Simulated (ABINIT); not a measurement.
Planning a run of ABINIT 10.8.3.22 (patched build) on CaS (Oldhamite). The input:

```
acell 3*1.0 Angstrom
rprim 
  -0.000000000000 2.843000000000 2.843000000000
  2.843000000000 -0.000000000000 2.843000000000
  2.843000000000 2.843000000000 -0.000000000000
ntypat 2
znucl 20 16
natom 2
typat 1 2
xred 
  0.000000000000 0.000000000000 0.000000000000
  0.500000000000 0.500000000000 0.500000000000
pp_dirpath "pseudos"
pseudos "Ca.upf, S.upf"
ecut 30
ngkpt 4 4 4
nshiftk 1
shiftk 0 0 0
kptopt 1
chksymbreak 0
istwfk *1
occopt 1
irdwfk 1
optdriver 3
nband 199
ecuteps 6.6
inclvkb 2
awtr 1
symchi 1
gwcalctyp 1
nfreqre 0
nfreqim 8
gwrpacorr 1
indata_prefix "in"
outdata_prefix "out"
tmpdata_prefix "tmp"
```

The database entry behind the starting cell differs from later determinations by our own check (0.1 to 0.3 % short, probably kX units), so it need not match the best structure at ambient conditions.

```sh
abinit run.abi > log
```

Question: Estimate wall time and host memory on 1 MPI rank of Arm Neoverse V1, shared host.

It took 5.1 min; on shared hardware allow 2.6 min to 10 min. Peak host memory was 0.62 GiB.

[Paths, hosts, dates, memory and timing lines, banners, echoed tables and standing remarks are left out of the program output.]

[Logs are printed without paths, hosts, clocks, repeated set-up lines and the standing remarks that a program may print on its own settings, such as how far it seeks lower states.]

[Runs of the session that timed out or met a known fault of the program may be left out.]

[Hosts, paths, dates, database ids (printed as entryN), source tags and the programs' standing remarks are cut or masked in the printed files.]

[G0W0 gaps are taken among the corrected bands and points alone; a level outside them can change the order at an edge.]

[Where the unnamed code stands beside ABINIT at settings called matched, ABINIT's density can come from a denser mesh and the files from another edition; pairs whose starting gaps differed by over 0.03 eV were left out, so agreement reads better than it is.]
